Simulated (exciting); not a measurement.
## CaCl2 (Hydrophilite): the Cl L₂,₃ edge from the Bethe–Salpeter equation

Wanted: the near-edge spectrum and the bound core excitons at the Cl L₂,₃ edge of CaCl2 (Hydrophilite).

Method: X-ray absorption, core-level Bethe-Salpeter equation, exchange and statically screened direct term, Tamm-Dancoff, all-electron LAPW+lo LDA, in exciting sodium.

The database entry behind the starting cell differs from later determinations by our own check (axes up to 0.7 % off later determinations), so it need not match the best structure at ambient conditions.

## Step 1: Set-up

Symmetry: Pnnm, No. 58, orthorhombic system. The conventional cell has a = 6.240 Å, b = 6.430 Å, c = 4.200 Å, α = 90.00°, β = 90.00°, γ = 90.00°. Nearest to Ca lie 6 Cl at 2.70 to 2.77 Å. Cl has 3 Ca at 2.70 to 2.77 Å nearest. Farther neighbours and most contacts between anions are not listed.

Structure file:

```xyz
6
Lattice="6.2400 0.0000 0.0000 0.0000 6.4300 0.0000 0.0000 0.0000 4.2000" Properties=species:S:1:pos:R:3 pbc="T T T"
Ca    3.1200    3.2150    2.1000
Ca    0.0000    0.0000    0.0000
Cl    1.4040    5.3047    2.1000
Cl    4.8360    1.1252    2.1000
Cl    4.5240    4.3403    0.0000
Cl    1.7160    2.0897    0.0000
```

Differences between curves are given as r.m.s. difference over r.m.s. height.

## Step 2: Ground state

The species files are the program's own, with muffin-tin radii set in the input.

File input.xml:

```
<input>
  <title>CaCl2</title>
  <structure speciespath="." autormt="false" epslat="1.0e-5">
    <crystal>
      <basevect>11.7918910155 0.0000000000 0.0000000000</basevect>
      <basevect>0.0000000000 12.1509389791 0.0000000000</basevect>
      <basevect>0.0000000000 0.0000000000 7.9368497220</basevect>
    </crystal>
    <species speciesfile="Ca.xml" rmt="2.464">
      <atom coord="0.5000000000 0.5000000000 0.5000000000"/>
      <atom coord="0.0000000000 0.0000000000 0.0000000000"/>
    </species>
    <species speciesfile="Cl.xml" rmt="2.300">
      <atom coord="0.2250000000 0.8250000000 0.5000000000"/>
      <atom coord="0.7750000000 0.1750000000 0.5000000000"/>
      <atom coord="0.7250000000 0.6750000000 0.0000000000"/>
      <atom coord="0.2750000000 0.3250000000 0.0000000000"/>
    </species>
  </structure>
  <groundstate do="fromscratch" xctype="LDA_PW" ngridk="3 2 4" rgkmax="7" gmaxvr="14" nempty="8" swidth="0.001" maxscl="100" epsengy="1e-5"/>
</input>
```

Run with:

```bash
> OMP_NUM_THREADS=1 mpirun -n 2 exciting
```

Output:

```text
EXCITING SODIUM started
********************************************************************************
* Ground-state run starting from atomic densities                              *
********************************************************************************
+ Starting initialization                                                      +
 Lattice vectors (cartesian) :
     11.7918910155      0.0000000000      0.0000000000
      0.0000000000     12.1509389791      0.0000000000
      0.0000000000      0.0000000000      7.9368497220
 Reciprocal lattice vectors (cartesian) :
      0.5328394995      0.0000000000      0.0000000000
      0.0000000000      0.5170946310      0.0000000000
      0.0000000000      0.0000000000      0.7916472564
 Unit cell volume                           :    1137.2120526703
 Brillouin zone volume                      :       0.2181213371
 Species :    1 (Ca)
     parameters loaded from                 :    Ca.xml
     name                                   :    calcium
     nuclear charge                         :     -20.00000000
     electronic charge                      :      20.00000000
     atomic mass                            :   73057.72470000
     muffin-tin radius                      :       2.46400000
     # of radial points in muffin-tin       :     350
     atomic positions (lattice) :
       1 :   0.00000000  0.00000000  0.00000000
       2 :   0.50000000  0.50000000  0.50000000
 Species :    2 (Cl)
     parameters loaded from                 :    Cl.xml
     name                                   :    chlorine
     nuclear charge                         :     -17.00000000
     electronic charge                      :      17.00000000
     atomic mass                            :   64626.31859000
     muffin-tin radius                      :       2.30000000
     # of radial points in muffin-tin       :     300
     atomic positions (lattice) :
       1 :   0.72500000  0.32500000  0.00000000
       2 :   0.27500000  0.67500000  0.00000000
       3 :   0.22500000  0.17500000  0.50000000
       4 :   0.77500000  0.82500000  0.50000000
 Total number of atoms per unit cell        :       6
 Spin treatment                             :    spin-unpolarised
 Number of Bravais lattice symmetries       :       8
 Number of crystal symmetries               :       8
 k-point grid                               :       3    2    4
 Total number of k-points                   :      12
 k-point set is reduced with crystal symmetries
 R^MT_min * |G+k|_max (rgkmax)              :       7.00000000
 Species with R^MT_min                      :       2 (Cl)
 Maximum |G+k| for APW functions            :       3.04347826
 Maximum |G| for potential and density      :      14.00000000
 G-vector grid sizes                        :      54    60    36
 Total number of G-vectors                  :   52745
 Maximum angular momentum used for
     APW functions                          :       8
     computing H and O matrix elements      :       8
     potential and density                  :       8
     inner part of muffin-tin               :       2
 Total nuclear charge                       :    -108.00000000
 Total electronic charge                    :     108.00000000
 Total core charge                          :      60.00000000
 Total valence charge                       :      48.00000000
 Number of empty states                     :       8
 Total number of valence states             :      33
 Maximum Hamiltonian size                   :     584
 Maximum number of plane-waves              :     552
 Total number of local-orbitals             :      32
 Exchange-correlation type                  :       3
     Perdew-Wang, Phys. Rev. B 45, 13244 (1992)
 Smearing scheme                            :    Gaussian
 Smearing width                             :       0.00100000
 Using multisecant Broyden potential mixing
+ Ending initialization                                                        +
********************************************************************************
* Groundstate module started                                                   *
********************************************************************************
 Output level for this task is set to normal
+ Self-consistent loop started                                                 +
 Density and potential initialised from atomic data
+ SCF iteration number :    1                                                  +
 Total energy                               :     -3204.37768461
 _______________________________________________________________
 Fermi energy                               :         0.04680858
 Kinetic energy                             :      3212.82089684
 Coulomb energy                             :     -6240.43108514
 Exchange energy                            :      -168.20193676
 Correlation energy                         :        -8.56555955
 DOS at Fermi energy (states/Ha/cell)       :         0.00000000
 Electron charges :
     core                                   :        60.00000000
     core leakage                           :         0.00003000
     valence                                :        48.00000000
     interstitial                           :         7.45668427
     charge in muffin-tin spheres :
                  atom     1    Ca          :        18.17669789
                  atom     2    Ca          :        18.17669789
                  atom     3    Cl          :        16.04747999
                  atom     4    Cl          :        16.04747999
                  atom     5    Cl          :        16.04747999
                  atom     6    Cl          :        16.04747999
     total charge in muffin-tins            :       100.54331573
     total charge                           :       108.00000000
 Estimated fundamental gap                  :         0.20403639
        valence-band maximum at    1      0.0000  0.0000  0.0000
     conduction-band minimum at    1      0.0000  0.0000  0.0000
[... further iterations ...]
| Convergence targets achieved. Performing final SCF iteration                 +
 Total energy                               :     -3198.88363025
 _______________________________________________________________
 Fermi energy                               :         0.06152276
 Kinetic energy                             :      3215.93696391
 Coulomb energy                             :     -6238.31618015
 Exchange energy                            :      -167.95049188
 Correlation energy                         :        -8.55392212
 DOS at Fermi energy (states/Ha/cell)       :         0.00000000
 Electron charges :
     core                                   :        60.00000000
     core leakage                           :         0.00003029
     valence                                :        48.00000000
     interstitial                           :         7.83931226
     charge in muffin-tin spheres :
                  atom     1    Ca          :        18.21391941
                  atom     2    Ca          :        18.21391941
                  atom     3    Cl          :        15.93321223
                  atom     4    Cl          :        15.93321223
                  atom     5    Cl          :        15.93321223
                  atom     6    Cl          :        15.93321223
     total charge in muffin-tins            :       100.16068774
     total charge                           :       108.00000000
 Estimated fundamental gap                  :         0.18851214
        valence-band maximum at    1      0.0000  0.0000  0.0000
     conduction-band minimum at    1      0.0000  0.0000  0.0000
+ Self-consistent loop stopped                                                 +
 STATE.OUT is written
********************************************************************************
* Groundstate module stopped                                                   *
********************************************************************************
 Total time spent (seconds)                 :        56.21
- CAUTION! Warnings have been written in file WARNING.OUT !                    -
| EXCITING SODIUM stopped                                                      =
```

It took 57 s on 2 MPI ranks of Arm Neoverse V2, shared host.

The warnings file holds hints only, no warning.

The mesh shows a gap of 5.13 eV. Core levels (Dirac, from the valence top):

| atom | level | energy (eV) |
| --- | --- | --- |
| Ca | 1s1/2 | -3928.7 |
| Ca | 2s1/2 | -404.1 |
| Ca | 2p1/2 | -328.0 |
| Ca | 2p3/2 | -324.4 |
| Cl | 1s1/2 | -2732.7 |
| Cl | 2s1/2 | -242.8 |
| Cl | 2p1/2 | -183.9 |
| Cl | 2p3/2 | -182.2 |

## Step 3: A richer basis for the empty states

Each species file gets more local orbitals, built from u and its energy derivative at 0.15 Ha and u at 0.9 Ha.

input.xml is that of step 2.

File SPECIES.xml, added lines:

```
<lo l="L">  <!-- L = 0, 1, 2 -->
  <wf matchingOrder="0" trialEnergy="0.1500" searchE="false"/>
  <wf matchingOrder="1" trialEnergy="0.1500" searchE="false"/>
  <wf matchingOrder="0" trialEnergy="0.9000" searchE="false"/>
</lo>
```

Run with:

```bash
> OMP_NUM_THREADS=1 mpirun -n 2 exciting
```

Output:

```text
EXCITING SODIUM started
********************************************************************************
* Ground-state run starting from atomic densities                              *
********************************************************************************
+ Starting initialization                                                      +
[... lattice and species ...]
 Spin treatment                             :    spin-unpolarised
 Number of Bravais lattice symmetries       :       8
[...]
+ Self-consistent loop stopped                                                 +
 STATE.OUT is written
********************************************************************************
* Groundstate module stopped                                                   *
********************************************************************************
 Total time spent (seconds)                 :        57.58
- CAUTION! Warnings have been written in file WARNING.OUT !                    -
| EXCITING SODIUM stopped                                                      =
[key lines of the parts left out:]
Total energy                               :     -3198.88775555
Fermi energy                               :         0.06206594
```

The job ended after 58 s (2 MPI ranks).

Against the first ground state the total energy moves by -19 meV an atom and the gap by -0.01 eV.

(Part 1 of 3 ends here.)

[Banner, clock and machine lines of the logs are left out without a mark of their own.]

[Logs are printed without paths, hosts, clocks, repeated set-up lines and the standing remarks that a program may print on its own settings, such as how far it seeks lower states.]

[Hosts, paths, dates, database ids (printed as entryN), source tags and the programs' standing remarks are cut or masked in the printed files.]
